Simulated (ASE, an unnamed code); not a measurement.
## How settings change the result for ScS/YS superlattice along [001] (96 atoms)

Aim: see how far forces, energy and pressure of ScS/YS superlattice along [001] (96 atoms) move when the settings change, and what each change costs. A setting counts as converged where the r.m.s. difference of forces stays under 1 % of the r.m.s. force.

Method: Kohn-Sham DFT, PBE, PAW (set soft_2), plane waves, in the unnamed code.

The database entry behind the starting cell differs from later determinations by our own check (about 0.5 % short, Sc-poor sample), so it need not match the best structure at ambient conditions.

## 1. Set-up

The cell holds 96 atoms: 8 Sc, 48 S and 40 Y. Its edges and angles: a = 7.306 Å, b = 7.306 Å, c = 33.796 Å, α = 90.0°, β = 90.0°, γ = 90.0°. It derives from ScS and YS. Rock-salt lattice with in-plane constant 5.166 Å; 1 period of ScS and 5 of YS along [001], 2 x 2 in-plane cells; the two parts stretched along z by 1.0 and 1.1084; no plane holds both Sc and Y; not relaxed, displaced by a Gaussian of 0.02 Å. Regions: ScS, 16 atoms (8 Sc and 8 S); YS, 80 atoms (40 Y and 40 S).

Limits known from the start: The host structure and its lattice constant were typed by rule, without a check against the phase diagram.

## 2. Plane-wave single point

This run is the reference for what follows, at a cutoff of 420 eV.

File input.yaml:

```yaml
crystal:
  lattice:
    - [7.30583, 0.0, 0.0]
    - [0.0, 7.30583, 0.0]
    - [0.0, 0.0, 33.79596]
  atoms:
    - { symbol: Sc, position: [0.9963, 0.00076, 0.9999] }
    - { symbol: S, position: [0.24664, 0.74483, 0.99996] }
    - { symbol: Sc, position: [0.50154, 0.99817, 0.99953] }
    - { symbol: S, position: [0.74966, 0.74948, 0.00078] }
    - { symbol: Sc, position: [0.00014, 0.49801, 0.99993] }
    - { symbol: S, position: [0.24769, 0.25257, 0.00058] }
    - { symbol: Sc, position: [0.49919, 0.50151, 0.00043] }
    - { symbol: S, position: [0.74267, 0.24849, 0.99934] }
    - { symbol: Sc, position: [0.25167, 0.25466, 0.07577] }
    - { symbol: S, position: [0.50113, 0.99949, 0.07652] }
    - { symbol: Sc, position: [0.75003, 0.25074, 0.07765] }
    - { symbol: S, position: [0.00029, 0.00101, 0.07573] }
    - { symbol: "Y", position: [0.999, 0.99348, 0.15328] }
    - { symbol: S, position: [0.2491, 0.75183, 0.15193] }
    - { symbol: "Y", position: [0.50303, 0.00226, 0.15267] }
    - { symbol: S, position: [0.74399, 0.75238, 0.15288] }
    - { symbol: Sc, position: [0.24924, 0.74945, 0.07665] }
    - { symbol: S, position: [0.50209, 0.50238, 0.07663] }
    - { symbol: Sc, position: [0.75218, 0.75191, 0.07619] }
    - { symbol: S, position: [0.00208, 0.49848, 0.07657] }
    - { symbol: "Y", position: [0.9991, 0.49783, 0.15254] }
    - { symbol: S, position: [0.24698, 0.24886, 0.15324] }
    - { symbol: "Y", position: [0.50053, 0.4995, 0.15242] }
    - { symbol: S, position: [0.75178, 0.25428, 0.15224] }
    - { symbol: "Y", position: [0.24748, 0.24733, 0.23604] }
    - { symbol: S, position: [0.4982, 0.00039, 0.2379] }
    - { symbol: "Y", position: [0.7458, 0.24968, 0.23769] }
    - { symbol: S, position: [0.00274, 0.99864, 0.23919] }
    - { symbol: "Y", position: [0.99664, 0.99766, 0.32164] }
    - { symbol: S, position: [0.25123, 0.75008, 0.32054] }
    - { symbol: "Y", position: [0.49921, 0.00393, 0.32215] }
    - { symbol: S, position: [0.75559, 0.74775, 0.32198] }
    - { symbol: "Y", position: [0.24902, 0.75273, 0.23675] }
    - { symbol: S, position: [0.49898, 0.49857, 0.2378] }
    - { symbol: "Y", position: [0.74745, 0.7483, 0.23735] }
    - { symbol: S, position: [0.99836, 0.5008, 0.23605] }
    - { symbol: "Y", position: [0.99621, 0.49923, 0.32238] }
    - { symbol: S, position: [0.25169, 0.25047, 0.32306] }
    - { symbol: "Y", position: [0.5033, 0.49903, 0.3229] }
    - { symbol: S, position: [0.74922, 0.24975, 0.32161] }
    - { symbol: "Y", position: [0.25075, 0.25196, 0.40752] }
    - { symbol: S, position: [0.4993, 0.99781, 0.40637] }
    - { symbol: "Y", position: [0.74982, 0.25144, 0.40717] }
    - { symbol: S, position: [0.99487, 0.00116, 0.40646] }
    - { symbol: "Y", position: [0.00095, 0.00315, 0.49095] }
    - { symbol: S, position: [0.24535, 0.74789, 0.4916] }
    - { symbol: "Y", position: [0.50182, 0.99728, 0.49247] }
    - { symbol: S, position: [0.75193, 0.75048, 0.49198] }
    - { symbol: "Y", position: [0.24708, 0.75044, 0.40718] }
    - { symbol: S, position: [0.49977, 0.4993, 0.40701] }
    - { symbol: "Y", position: [0.75099, 0.75621, 0.40699] }
    - { symbol: S, position: [0.99805, 0.50025, 0.40638] }
    - { symbol: "Y", position: [0.99753, 0.49793, 0.49181] }
    - { symbol: S, position: [0.25044, 0.25097, 0.49192] }
    - { symbol: "Y", position: [0.49849, 0.49939, 0.49175] }
    - { symbol: S, position: [0.74962, 0.25031, 0.49167] }
    - { symbol: "Y", position: [0.24785, 0.25388, 0.5758] }
    - { symbol: S, position: [0.502, 0.99809, 0.57732] }
    - { symbol: "Y", position: [0.75004, 0.25138, 0.57719] }
    - { symbol: S, position: [0.00047, 0.99989, 0.57665] }
    - { symbol: "Y", position: [0.00221, 0.00266, 0.65994] }
    - { symbol: S, position: [0.25284, 0.75348, 0.66076] }
    - { symbol: "Y", position: [0.50043, 0.9994, 0.66159] }
    - { symbol: S, position: [0.74693, 0.75054, 0.66112] }
    - { symbol: "Y", position: [0.24985, 0.7459, 0.57635] }
    - { symbol: S, position: [0.49889, 0.49573, 0.57472] }
    - { symbol: "Y", position: [0.74985, 0.74941, 0.57524] }
    - { symbol: S, position: [3.0e-05, 0.50096, 0.57624] }
    - { symbol: "Y", position: [0.99664, 0.49186, 0.66223] }
    - { symbol: S, position: [0.24829, 0.2543, 0.66151] }
    - { symbol: "Y", position: [0.49835, 0.5037, 0.66026] }
    - { symbol: S, position: [0.75132, 0.24987, 0.66177] }
    - { symbol: "Y", position: [0.24979, 0.24548, 0.74673] }
    - { symbol: S, position: [0.49519, 0.99947, 0.74517] }
    - { symbol: "Y", position: [0.75672, 0.24984, 0.74639] }
    - { symbol: S, position: [0.99194, 0.00094, 0.74587] }
    - { symbol: "Y", position: [0.00485, 0.9987, 0.83026] }
    - { symbol: S, position: [0.24323, 0.75643, 0.83077] }
    [... 12 atom lines left out ...]
    - { symbol: "Y", position: [0.74708, 0.24925, 0.91531] }
    - { symbol: S, position: [0.00025, 0.00232, 0.91483] }
    - { symbol: "Y", position: [0.24645, 0.74645, 0.91517] }
    - { symbol: S, position: [0.49887, 0.49594, 0.91473] }
    - { symbol: "Y", position: [0.75147, 0.7454, 0.91544] }
    - { symbol: S, position: [0.99757, 0.49913, 0.91556] }
kpoints:
  mp_grid: { grid: [2, 2, 1] }
hamiltonian:
  xc: pbe
scf:
  occupations: { method: gaussian, width: 0.025 }
output:
  forces: true
  stress: true
  populations: true
  dos:
    method: { smearing: { sigma: 0.1 } }
    de: 0.1
    projected:
      site_lists:
        S: [S]
        Sc: [Sc]
        "Y": ["Y"]
        ScS: [0, 1, 2, 3, 4, 5, 6, 7, 8, 9, 10, 11, 16, 17, 18, 19]
        YS: [12, 13, 14, 15, 20, 21, 22, 23, 24, 25, 26, 27, 28, 29, 30, 31, 32, 33, 34, 35, 36, 37, 38, 39, 40, 41, 42, 43, 44, 45, 46, 47, 48, 49, 50, 51, 52, 53, 54, 55, 56, 57, 58, 59, 60, 61, 62, 63, 64, 65, 66, 67, 68, 69, 70, 71, 72, 73, 74, 75, 76, 77, 78, 79, 80, 81, 82, 83, 84, 85, 86, 87, 88, 89, 90, 91, 92, 93, 94, 95]
  eigenvalues: true
  write_density: true
  write_potential: true
  volumetric_format: npy
```

Run with:

```console
> dft run input.yaml --threads 4 --pin off --max-ram 8192MiB --backend cpu --events-out ev --progress --plain --runs-dir out
```

Numbers of over 12 decimals in the logs are rounded to 6 here.

The log of the run:

```text
Engine: dft, aarch64-unknown-linux-gnu
Pseudopotentials: kind: paw
Pseudopotential: Sc, paw, valence charge 11, recommended cutoff 420 eV (normal), Sc.paw
Pseudopotential: S, paw, valence charge 6, recommended cutoff 420 eV (normal), S.paw
Pseudopotential: Y, paw, valence charge 11, recommended cutoff 420 eV (normal), Y.paw
Functional definition: PBE
  parameter kappa = 0.804
  parameter beta = 0.066725
  exchange = pbe_x(kappa = kappa, mu = beta*pi^2/3)
  correlation = pbe_c(beta = beta)
Crystal: 96 atoms, lattice volume = 1803.865 Å³
Basis set: ecut = 420 eV, 35361 PW (Γ), exchange–correlation on 100×100×480 points (8 copies of the dense FFT grid, shifted against one another)
Bands: 504, of which v1, the nominal top of the filled ones, is band 408 counted from 1 (407 counted from 0)
Symmetry: 1 space group operations
Space group: P1 (ITA 1), of the structure as read, at distance tolerance 1.2e-4 Å
k-points: 4
Non-local potential: Sc, projectors of the file, l = 0: 3, l = 1: 2, l = 2: 3, l = 3: 1
Non-local potential: S, projectors of the file, l = 0: 2, l = 1: 2, l = 2: 2
Non-local potential: Y, projectors of the file, l = 0: 3, l = 1: 2, l = 2: 2, l = 3: 1
PAW form: soft (Blöchl's): semilocal exchange-correlation on the pseudo side does not see the compensation charge
PAW one-centre angular grid: Sc, 590 points (default); XC on 64 Gauss nodes
PAW one-centre angular grid: S, 110 points (default); XC on 64 Gauss nodes
PAW one-centre angular grid: Y, 590 points (default); XC on 64 Gauss nodes
Initial density: superposition of atomic densities (neutral atoms: chi_scale 0, normalization atom), corrected by the library's trained network
Initial wavefunctions: pseudopotential atomic-orbital guess
Functional: x = pbe(κ = 0.804, μ = 0.219515), c = pbe(β = 0.066725)
SCF iter   1: F=—  HF=-214508.316897 eV  |F-HF|=—  |Δ(HF+E_count)|=         —  Δρ=2.18e-3  dr2=7.56e-1  ethr=1.77e-3  ⟨swp⟩=6.2  Hψ=7690  notcnv=0  defer=103
preconditioner: auto → Kerker (q_TF=auto, 2.390 Å⁻¹)  [metal: Δε(μ)=0.004 eV  Ē_g=8.356 eV  σ=0.025 eV  W_gap=0.09  n_scr=396 (ndim 8)  ℏωp=18.2 eV  f_vac=0.000  D(μ)=100.37/eV (n_scr^D=974)]
SCF iter   2: F=—  HF=-214508.177095 eV  |F-HF|=—  |Δ(HF+E_count)|=   1.40e-1  Δρ=1.24e-3  dr2=2.86e-1  ethr=9.27e-5  ⟨swp⟩=1.5  Hψ=2547  notcnv=0  defer=201
SCF iter   3: F=—  HF=-214508.169920 eV  |F-HF|=—  |Δ(HF+E_count)|=   7.18e-3  Δρ=3.33e-4  dr2=1.46e-2  ethr=3.51e-5  ⟨swp⟩=2.0  Hψ=1835  notcnv=0  defer=249
SCF iter   4: F=—  HF=-214508.169507 eV  |F-HF|=—  |Δ(HF+E_count)|=   4.12e-4  Δρ=1.20e-4  dr2=3.56e-3  ethr=1.79e-6  ⟨swp⟩=1.2  Hψ=1766  notcnv=0  defer=249
SCF iter   5: F=—  HF=-214508.169310 eV  |F-HF|=—  |Δ(HF+E_count)|=   1.98e-4  Δρ=3.86e-5  dr2=1.30e-4  ethr=4.36e-7  ⟨swp⟩=2.0  Hψ=1850  notcnv=0  defer=249
SCF iter   6: F=—  HF=-214508.169298 eV  |F-HF|=—  |Δ(HF+E_count)|=   1.14e-5  Δρ=1.47e-5  dr2=2.33e-5  ethr=1.59e-8  ⟨swp⟩=2.0  Hψ=3084  notcnv=0  defer=249
SCF iter   7: F=—  HF=-214508.164768 eV  |F-HF|=—  |Δ(HF+E_count)|=   4.53e-3  Δρ=5.17e-6  dr2=1.87e-6  ethr=2.86e-9  ⟨swp⟩=2.0  Hψ=3635  notcnv=0  defer=315
SCF iter   8: F=-214508.164768 eV  HF=-214508.164768 eV  |F-HF|=3.70e-8  |Δ(HF+E_count)|=   5.56e-8  Δρ=1.39e-6  dr2=5.97e-8  ethr=1.23e-11  ⟨swp⟩=17.2  Hψ=15735  notcnv=0
SCF 1 converged in 8 iterations: F = -214508.164768 eV  dr2 = 5.97e-8
  greatest PAW one-centre occupation: 0.998 electrons in one spin orbital (limit 2), on the Sc atom at site 16 (counted from 0), in its partial waves of l = 0
SCF converged after 8 iterations
Free energy (F): -214508.164768 eV
Harris-Foulkes:  -214508.164768 eV  (|F-HF|=3.70e-8)
Internal energy: -214508.131393 eV  (E = F + TS)
E sigma→0 (E₀):  -214508.148080 eV
Entropy (-TS):   -0.033376 eV (-0.348 meV/atom)
Fermi energy:    13.299762 eV
--- Per-component energies (eV) ---
  E_band       = -3271.753855
  E_kinetic    = 19887.854428
  E_local      = -31567.371241  (includes V_loc(G=0)·N_el)
  E_nonlocal   = 4019.385507
  E_hartree    = 10594.572769
  E_xc         = -12644.657221
  E_vxc        = -13486.536067  (∫ρ·V_xc dr)
  E_paw        = -149492.059645  (= ΣΔE_a)
  E_vpaw       = -3314.237730  (= ΣTr[D̂ρ^β])
  E_aug_tail   = 0.000289  (compensation charges beyond the density's cutoff)
  E_ewald      = -55305.856278
  E_smearing   = -0.033376  (= −TS)
  E_closure    = -0.000000  (closes the sum)
  Σ components = -214508.164768   (vs F -214508.164768, Δ=0.00e0)
--- Forces (eV/Å), atoms counted from 1 ---
  atom   1  Sc     0.08806417    -0.03313264    -0.40098828
  atom   2  S      0.10840110     0.39027833    -0.48430550
  atom   3  Sc    -0.29213759    -0.07316118    -0.18545089
  atom   4  S      0.02080621    -0.05223627    -0.76555539
  atom   5  Sc    -0.27448729    -0.02644759    -0.24752571
  atom   6  S      0.16822466    -0.28647005    -0.72466739
  atom   7  Sc    -0.02282376    -0.04036471    -0.20999672
  atom   8  S      0.35061826     0.11267520    -0.28004234
  atom   9  Sc     0.02999458    -0.18278397     0.15412863
  atom  10  S     -0.10707999     0.07846566    -1.06564272
  atom  11  Sc    -0.02607080     0.03557566    -0.55269966
  atom  12  S      0.08514866     0.08099756    -0.56107903
  atom  13  Y     -0.24158872     0.62046289     0.90208490
  atom  14  S      0.31192697    -0.26349751     0.63506697
[...]
atom  95  Y     -0.28806452     0.49628075    -0.01539848
  atom  96  S      0.09516898    -0.29751506     0.36524695
  max |Σ_I F_I| component: 3.01e-5 eV/Å
--- Stress (GPa, compression-positive) ---
       21.467569      -0.045058      -0.011201
       -0.045058      21.530736      -0.007686
       -0.011201      -0.007686      -1.911335
  P = ⅓ Tr σ = 13.6957 GPa (136.957 kbar)
--- Band table (eV) ---
  k-point 0: bands = ["-37.1161", "-37.0975", "-37.0938", "-37.0883", [... 488 levels ...], "15.6567", "15.6847", "15.6921", "15.7154", "15.7176", "15.8981", "15.9017", "15.9099", "15.9217", "15.9290", "15.9417", "15.9496"]
[...]
--- Löwdin populations: 96 sites ---
  site symbol       q [e]
     0     Sc     10.4491
     1      S      6.3925
     2     Sc     10.4459
[...]
95      S      6.1624
  spilling = 0.005330 (of n_electrons = 816.000000)
```

Run time: 3.6 min. Hardware: 4 threads of Arm Neoverse V2, shared host; peak memory 6.1 GiB.

Reading the cycles: dr2 is the Hartree energy of the density residual (eV), the measure of convergence; HF is the Harris–Foulkes estimate of the energy, which meets the free energy F at convergence.

The program notes that it cut back its work space to fit the memory limit.

The run gave:

```yaml
free_energy: -214508.1648 eV
free_energy_per_atom: -2234.4601 eV/atom
scf_cycles: 8
pressure: 13.7 GPa
r_m_s_force_component: 0.3475 eV/Å
longest_force: 1.244 eV/Å
fermi_energy: 13.3 eV
levels_partly_filled_by_over_2_per_cent: 17
spilling_of_the_projection: 0.00533
```

The r.m.s. force component of 0.35 eV/Å and the pressure of 14 GPa set the scale for the differences below.

## 3. Dispersion D4

Semilocal functionals miss long-range dispersion, so a term for it is added. Such a term doesn't depend on the density, so the levels stay.

This step: Kohn-Sham DFT, PBE+D4, PAW (set soft_2), plane waves (unnamed code).

Changes to input.yaml since step 2:

```diff
@@ -11,2 +11,3 @@
   xc: pbe
+  dispersion: d4
 scf:
@@ -18,3 +19,3 @@
   dos:
-    method: { smearing: { sigma: 0.1 } }
+    method: { smearing: { sigma: 0.08 } }
     de: 0.1
@@ -28,4 +29 @@
   eigenvalues: true
-  write_density: true
-  write_potential: true
-  volumetric_format: npy
```

The log of the run:

```text
[...]
Crystal: 96 atoms, lattice volume = 1803.865 Å³
Basis set: ecut = 420 eV, 35361 PW (Γ), exchange–correlation on 100×100×480 points (8 copies of the dense FFT grid, shifted against one another)
Bands: 504, of which v1, the nominal top of the filled ones, is band 408 counted from 1 (407 counted from 0)
Symmetry: 1 space group operations
[...]
k-points: 4
[...]
SCF iter   1: F=—  HF=-214545.710173 eV  |F-HF|=—  |Δ(HF+E_count)|=         —  Δρ=2.18e-3  dr2=7.56e-1  ethr=1.77e-3  ⟨swp⟩=6.2  Hψ=7690  notcnv=0  defer=103
[...]
SCF iter   7: F=—  HF=-214545.558044 eV  |F-HF|=—  |Δ(HF+E_count)|=   4.53e-3  Δρ=5.17e-6  dr2=1.87e-6  ethr=2.86e-9  ⟨swp⟩=2.0  Hψ=3635  notcnv=0  defer=315
SCF iter   8: F=-214545.558044 eV  HF=-214545.558044 eV  |F-HF|=3.71e-8  |Δ(HF+E_count)|=   5.59e-8  Δρ=1.39e-6  dr2=5.97e-8  ethr=1.23e-11  ⟨swp⟩=12.8  Hψ=10500  notcnv=0
SCF 1 converged in 8 iterations: F = -214545.558044 eV  dr2 = 5.97e-8
[...]
SCF converged after 8 iterations
Free energy (F): -214545.558044 eV
[...]
Internal energy: -214545.524668 eV  (E = F + TS)
E sigma→0 (E₀):  -214545.541356 eV
Entropy (-TS):   -0.033376 eV (-0.348 meV/atom)
Fermi energy:    13.299762 eV
[...]
Σ components = -214545.558044   (vs F -214545.558044, Δ=0.00e0)
--- Forces (eV/Å), atoms counted from 1 ---
  atom   1  Sc     0.08841466    -0.03287157    -0.38365444
  atom   2  S      0.10948699     0.39040008    -0.47310637
  atom   3  Sc    -0.29142861    -0.07253628    -0.16871326
  atom   4  S      0.02021394    -0.05335475    -0.75439635
[...]
atom  96  S      0.09588127    -0.29690100     0.36687196
  max |Σ_I F_I| component: 2.65e-5 eV/Å
--- Stress (GPa, compression-positive) ---
       18.047927      -0.045091      -0.011172
       -0.045091      18.110977      -0.007856
       -0.011172      -0.007856      -5.281676
  P = ⅓ Tr σ = 10.2924 GPa (102.924 kbar)
--- Band table (eV) ---
[...]
--- Löwdin populations: 96 sites ---
  site symbol       q [e]
     0     Sc     10.4491
     1      S      6.3925
     2     Sc     10.4459
[...]
95      S      6.1624
  spilling = 0.005330 (of n_electrons = 816.000000)
```

Elapsed: 3.5 min, on 4 threads; peak memory 6.1 GiB; 13 min of CPU time.

Forces differ from the reference by 3.0 meV/Å r.m.s., 0.87 % of their size; the pressure by -3.4 GPa.

## 4. Cutoff 250 eV

The basis is cut, and this run measures the price in accuracy. It goes from 420 to 250 eV.

This step: Kohn-Sham DFT, PBE, PAW (set soft_2), plane waves (unnamed code).

Changes to input.yaml since step 3:

```diff
@@ -11,3 +11,2 @@
   xc: pbe
-  dispersion: d4
 scf:
@@ -19,3 +18,3 @@
   dos:
-    method: { smearing: { sigma: 0.08 } }
+    method: { smearing: { sigma: 0.15 } }
     de: 0.1
@@ -29 +28,3 @@
   eigenvalues: true
+basis:
+  ecutwfc: "250 eV"
```

The log of the run:

```text
Warning: basis.ecutwfc = 250 eV is below the records' recommended 420 eV, and the density's cutoff is lower with it unless basis.ecutrho_ratio is high enough to keep the records' density cutoff: compare with a run at a higher cutoff
[...]
Crystal: 96 atoms, lattice volume = 1803.865 Å³
Basis set: ecut = 250 eV, 16179 PW (Γ), exchange–correlation on 80×80×360 points (8 copies of the dense FFT grid, shifted against one another)
Bands: 504, of which v1, the nominal top of the filled ones, is band 408 counted from 1 (407 counted from 0)
Symmetry: 1 space group operations
[...]
k-points: 4
[...]
SCF iter   1: F=—  HF=-214499.478010 eV  |F-HF|=—  |Δ(HF+E_count)|=         —  Δρ=5.79e-3  dr2=1.47e0  ethr=1.77e-3  ⟨swp⟩=6.0  Hψ=7590  notcnv=0  defer=89
[...]
SCF iter  10: F=-214499.334364 eV  HF=-214499.334364 eV  |F-HF|=1.28e-8  |Δ(HF+E_count)|=   1.75e-9  Δρ=2.46e-7  dr2=1.35e-8  ethr=1.23e-11  ⟨swp⟩=2.0  Hψ=3668  notcnv=0
SCF 1 converged in 10 iterations: F = -214499.334364 eV  dr2 = 1.35e-8
[...]
SCF converged after 10 iterations
Free energy (F): -214499.334364 eV
[...]
Internal energy: -214499.300537 eV  (E = F + TS)
E sigma→0 (E₀):  -214499.317450 eV
Entropy (-TS):   -0.033827 eV (-0.352 meV/atom)
Fermi energy:    13.314635 eV
[...]
--- Forces (eV/Å), atoms counted from 1 ---
  atom   1  Sc     0.09645756    -0.03200147    -0.39261255
  atom   2  S      0.11105500     0.40295920    -0.50416667
  atom   3  Sc    -0.30906567    -0.07307038    -0.16927628
  atom   4  S      0.02376272    -0.05680512    -0.79159501
  atom   5  Sc    -0.28884231    -0.02607361    -0.23307269
  atom   6  S      0.17560639    -0.29576853    -0.75190737
  atom   7  Sc    -0.01806399    -0.04176013    -0.19531187
  atom   8  S      0.36076704     0.11926026    -0.29364005
  atom   9  Sc     0.02928987    -0.19704973     0.14603174
  atom  10  S     -0.11125834     0.08012273    -1.06762240
  atom  11  Sc    -0.02495679     0.03760113    -0.59679181
  atom  12  S      0.08993118     0.08467225    -0.55371592
  atom  13  Y     -0.24217992     0.63039049     0.90460303
  atom  14  S      0.31598826    -0.26715816     0.65797021
[...]
atom  95  Y     -0.29185050     0.50150296    -0.01137898
  atom  96  S      0.09669322    -0.30165666     0.36928536
  max |Σ_I F_I| component: 9.36e-5 eV/Å
--- Stress (GPa, compression-positive) ---
       21.597391      -0.044663      -0.007922
       -0.044663      21.660400      -0.005107
       -0.007922      -0.005107      -2.118373
  P = ⅓ Tr σ = 13.7131 GPa (137.131 kbar)
--- Band table (eV) ---
[...]
--- Löwdin populations: 96 sites ---
  site symbol       q [e]
     0     Sc     10.4565
     1      S      6.3901
     2     Sc     10.4533
[...]
95      S      6.1633
  spilling = 0.005259 (of n_electrons = 816.000000)
```

The job ended after 1.8 min (4 threads; peak memory 5 GiB; 7 min of CPU time).

The program notes that the cutoff lies under the one recommended for these potentials.

Forces differ from the reference by 6.6 meV/Å r.m.s., 1.9 % of their size, over a tolerance of 1 %; the energy by +92 meV/atom. The setting is coarser than the default on purpose.

(Continued in part 2 of 2.)

[Logs are printed without paths, hosts, clocks, repeated set-up lines and the standing remarks that a program may print on its own settings, such as how far it seeks lower states.]

[Hosts, paths, dates, database ids (printed as entryN), source tags and the programs' standing remarks are cut or masked in the printed files.]
